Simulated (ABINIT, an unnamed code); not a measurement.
# LiBr (Fm-3m): G0W0 on several meshes in ABINIT, part 2 of 2

Aim: the GW shift of LiBr (Fm-3m) against the k mesh.

ABINIT 10.8.3.22 (patched build); PBE and many-body steps on it, plane waves. Known limits of the many-body steps: not at the basis limit; no spin-orbit coupling; coarse k mesh.

So far. Step 4 (4×4×4): The gap on the mesh goes from 4.94 eV to 6.95 eV, a correction of +2.01 eV. Step 5 (Empty states on the mesh, 6×6×6 mesh, 59 bands): On this mesh the gap is 4.938 eV.

## 6. Screening, 6×6×6 mesh, 55 bands, screening to 141.5 eV

This step: RPA screening on PBE, plane waves, norm-conserving pseudopotentials.

Contents of run.abi:

```
acell 3*1.0 Angstrom
rprim 
  0.000000000000 2.750650000000 2.750650000000
  2.750650000000 0.000000000000 2.750650000000
  2.750650000000 2.750650000000 0.000000000000
ntypat 2
znucl 3 35
natom 2
typat 1 2
xred 
  0.000000000000 0.000000000000 0.000000000000
  0.500000000000 0.500000000000 0.500000000000
pp_dirpath "pseudos"
pseudos "Li.upf, Br.upf"
ecut 33
ngkpt 6 6 6
nshiftk 1
shiftk 0 0 0
kptopt 1
chksymbreak 0
istwfk *1
occopt 1
irdwfk 1
optdriver 3
nband 55
ecuteps 5.2
inclvkb 2
awtr 1
symchi 1
indata_prefix "in"
outdata_prefix "out"
tmpdata_prefix "tmp"
```

Launch:

```
$ abinit run.abi > log
```

Numbers of over 12 decimals in the logs are rounded to 6 here.

Output:

```text
.Version 10.8.3.22 of ABINIT. v10.8.2 released Aug 2026.

 Symmetries : space group Fm -3 m (#225); Bravais cF (face-center cubic)
[... echo of the input left out ...]
== DATASET  1 ==================================================================
-   mpi_nproc: 1, omp_nthreads: -1 (-1 if OMP is not activated)

--- !DatasetInfo
iteration_state: {dtset: 1, }
dimensions: {natom: 2, nkpt: 16, mband: 55, nsppol: 1, nspinor: 1, nspden: 1, mpw: 2637, }
cutoff_energies: {ecut:  33.0, pawecutdg:  -1.0, }
electrons: {nelect:   1.00000000E+01, charge:   0.00000000E+00, occopt:   1.00000000E+00, tsmear:   1.00000000E-02, }

 SCREENING: Calculation of the susceptibility and dielectric matrices

 Based on a program developped by R.W. Godby, V. Olevano, G. Onida, and L. Reining.
 Incorporated in ABINIT by V. Olevano, G.-M. Rignanese, and M. Torrent.
.Using double precision arithmetic ; gwpc =  8

[... cell and pseudopotentials left out ...]
--------------------------------------------------------------------------------

 ==== K-mesh for the wavefunctions ====
 Number of points in the irreducible wedge :    16
[... list of points left out ...]
 Together with 48 symmetry operations and time-reversal symmetry
 yields   216 points in the full Brillouin Zone.

 ==== Q-mesh for the screening function ====
 Number of points in the irreducible wedge :    16
[... list of points left out ...]
 Together with 48 symmetry operations and time-reversal symmetry
 yields   216 points in the full Brillouin Zone.

 setmesh: FFT mesh size selected  =    27x   27x   27
          total number of points  =        19683

 vcoul_init : cutoff-mode = AUXILIARY_FUNCTION
 q-points for optical limit:   1
     1)      0.000010    0.000020    0.000030

- screening: taking advantage of time-reversal symmetry
- Maximum band index for partially occupied states nbvw = 5
- Remaining bands to be divided among processors   nbcw = 50
- Number of bands treated by each node ~50

 Number of electrons calculated from density =   10.0000; Expected =   10.0000
 average of density, n =  0.035601
 r_s =    1.8857
 omega_plasma =   18.2008 [eV]

 calculating chi0 at frequencies [eV] :
  1    0.000000E+00    0.000000E+00
  2    0.000000E+00    1.820075E+01

--------------------------------------------------------------------------------
  q-point number  1        q = ( 0.000000, 0.000000, 0.000000) [r.l.u.]
--------------------------------------------------------------------------------
[... chi0 elements left out ...]
 For q-point:  0.000010 0.000020 0.000030
  dielectric constant =   3.1632
  dielectric constant without local fields =   3.7627

  Average fulfillment of the sum rule on Im[epsilon] for q-point    1 :     74.68  [%]
[... wings left out ...]
  q-point number  2        q = ( 0.166667, 0.000000, 0.000000) [r.l.u.]
--------------------------------------------------------------------------------
[... chi0 elements left out ...]
  Average fulfillment of the sum rule on Im[epsilon] for q-point    2 :     90.40  [%]

 [... 14 further q-points ...]
```

Numbers from this step:

| Property | Result |
| --- | --- |
| ε∞ with local fields, on this mesh, along the program's q direction | 3.163 |
| the same without local fields | 3.763 |
| plasma frequency | 18.20 eV |
| plane waves in the screening matrix | 169 |

## 7. 6×6×6

This step: G0W0 on PBE, plane waves, norm-conserving pseudopotentials.

Changes to run.abi since step 6:

```diff
@@ -23,8 +23,15 @@
 irdwfk 1
-optdriver 3
+optdriver 4
 nband 55
+gwcalctyp 0
+ecutsigx 33
+symsigma 1
+nkptgw 1
+kptgw 
+  0.0000000000 0.0000000000 0.0000000000
+bdgw 
+  3 9
 ecuteps 5.2
-inclvkb 2
-awtr 1
-symchi 1
+irdscr 1
+ppmodel 1
 indata_prefix "in"
```

Launch:

```
$ abinit run.abi > log
```

Output:

```text
.Version 10.8.3.22 of ABINIT. v10.8.2 released Aug 2026.

 Symmetries : space group Fm -3 m (#225); Bravais cF (face-center cubic)
[... echo of the input left out ...]
== DATASET  1 ==================================================================
-   mpi_nproc: 1, omp_nthreads: -1 (-1 if OMP is not activated)

--- !DatasetInfo
iteration_state: {dtset: 1, }
dimensions: {natom: 2, nkpt: 16, mband: 55, nsppol: 1, nspinor: 1, nspden: 1, mpw: 2637, }
cutoff_energies: {ecut:  33.0, pawecutdg:  -1.0, }
electrons: {nelect:   1.00000000E+01, charge:   0.00000000E+00, occopt:   1.00000000E+00, tsmear:   1.00000000E-02, }

 SIGMA: Calculation of the GW corrections

 Based on a program developped by R.W. Godby, V. Olevano, G. Onida, and L. Reining.
 Incorporated in ABINIT by V. Olevano, G.-M. Rignanese, and M. Torrent.
.Using double precision arithmetic ; gwpc =  8

[... cell and pseudopotentials left out ...]
--------------------------------------------------------------------------------

 ==== K-mesh for the wavefunctions ====
 Number of points in the irreducible wedge :    16
[... list of points left out ...]
 Together with 48 symmetry operations and time-reversal symmetry
 yields   216 points in the full Brillouin Zone.

 ==== Q-mesh for screening function ====
 Number of points in the irreducible wedge :    16
[... list of points left out ...]
 Together with 48 symmetry operations and time-reversal symmetry
 yields   216 points in the full Brillouin Zone.

 vcoul_init : cutoff-mode = AUXILIARY_FUNCTION
 q-points for optical limit:   1
     1)      0.000010    0.000020    0.000030
 setmesh: FFT mesh size selected  =    40x   40x   40
          total number of points  =        64000

 Number of electrons calculated from density =   10.0000; Expected =   10.0000
[...]
number of q-points in BZ                          216
 number of frequencies for dSigma/dE                 9
 frequency step for dSigma/dE [eV]                0.25
 number of omega for Sigma on real axis              0
 max omega for Sigma on real axis  [eV]           0.00
 zcut for avoiding poles [eV]                     0.10

 EPSILON^-1 parameters (SCR file):
 dimension of the eps^-1 matrix on file            169
 dimension of the eps^-1 matrix used               169
 number of plane-waves for wavefunctions          2637
 number of bands                                    55
 number of q-points in IBZ                          16
 number of frequencies                               2
 number of real frequencies                          1
 number of imag frequencies                          1

 matrix elements of self-energy operator (all in [eV])

 Perturbative Calculation

--- !SelfEnergy_ee
iteration_state: {dtset: 1, }
kpoint     : [   0.000,    0.000,    0.000, ]
spin       : 1
KS_gap     :    4.938
QP_gap     :    6.960
Delta_QP_KS:    2.022
data: !SigmaeeData |
     Band     E0 <VxcDFT>   SigX SigC(E0)      Z dSigC/dE  Sig(E)    E-E0       E
        3   0.621 -13.197 -16.770   2.014   0.808  -0.238 -14.456  -1.259  -0.638
        4   0.621 -13.197 -16.770   2.014   0.808  -0.238 -14.456  -1.259  -0.638
        5   0.621 -13.197 -16.770   2.014   0.808  -0.238 -14.456  -1.259  -0.638
        6   5.559  -8.505  -4.368  -3.230   0.842  -0.188  -7.742   0.763   6.322
        7  11.140  -8.415  -3.746  -3.520   0.834  -0.199  -7.456   0.958  12.099
        8  11.140  -8.415  -3.746  -3.520   0.834  -0.199  -7.456   0.958  12.099
        9  11.140  -8.415  -3.746  -3.520   0.834  -0.199  -7.456   0.958  12.099

== END DATASET(S) ==============================================================
================================================================================

 -outvars: echo values of variables after computation  --------
           etotal      0.0000000000E+00
            nband          55
             nkpt          16
          spgroup         225
 [... the other variables as echoed above ...]

 Calculation completed.
```

Numbers from this step:

```
G0W0 gap on the points computed              : 6.96 eV
starting gap on the mesh                     : 4.938 eV
k of the valence top                         : 0, 0, 0
k of the conduction bottom                   : 0, 0, 0
Z at the valence top                         : 0.808
Z at the conduction bottom                   : 0.842
least direct G0W0 gap on the computed points : 6.96 eV
```

Against G0W0 in ABINIT (4×4×4 mesh, 55 bands, screening to 141.5 eV, Godby-Needs plasmon pole), the gap moves by +0.014 eV.

## 8. Side by side

```tsv
run	mesh	bands	screening cutoff (eV)	DFT gap (eV)	gap on the mesh (eV)	direct (eV)	ε∞ used
4×4×4	4×4×4	55	141.5	4.938	6.946	6.946	3.32
6×6×6	6×6×6	55	141.5	4.938	6.960	6.960	3.16
```

## 9. Outcome

```yaml
4x4x4: 6.946 eV
6x6x6: 6.960 eV
known_limits: not at the basis limit; no spin-orbit coupling; coarse k mesh
```

6×6×6: +0.014 eV against 4×4×4. Bands and cutoff are finite, so the gap is not at the basis limit. The miss can reach some tenths of an eV and take either sign; the mesh is an error of its own. In the G0W0 runs levels were corrected at 1 k point alone, so a gap called «on the mesh» is the least over those, and an edge elsewhere would be missed. The 4×4×4 mesh is coarse for this cell, which bears on the long-range parts of exchange and screening. The many-body steps are scalar-relativistic: spin-orbit coupling is not in them.

[Paths, hosts, dates, memory and timing lines, banners, echoed tables and standing remarks are left out of the program output.]

[Logs are printed without paths, hosts, clocks, repeated set-up lines and the standing remarks that a program may print on its own settings, such as how far it seeks lower states.]

[Runs of the session that timed out or met a known fault of the program may be left out.]

[Hosts, paths, dates, database ids (printed as entryN), source tags and the programs' standing remarks are cut or masked in the printed files.]

[G0W0 gaps are taken among the corrected bands and points alone; a level outside them can change the order at an edge.]

[Where the unnamed code stands beside ABINIT at settings called matched, ABINIT's density can come from a denser mesh and the files from another edition; pairs whose starting gaps differed by over 0.03 eV were left out, so agreement reads better than it is.]
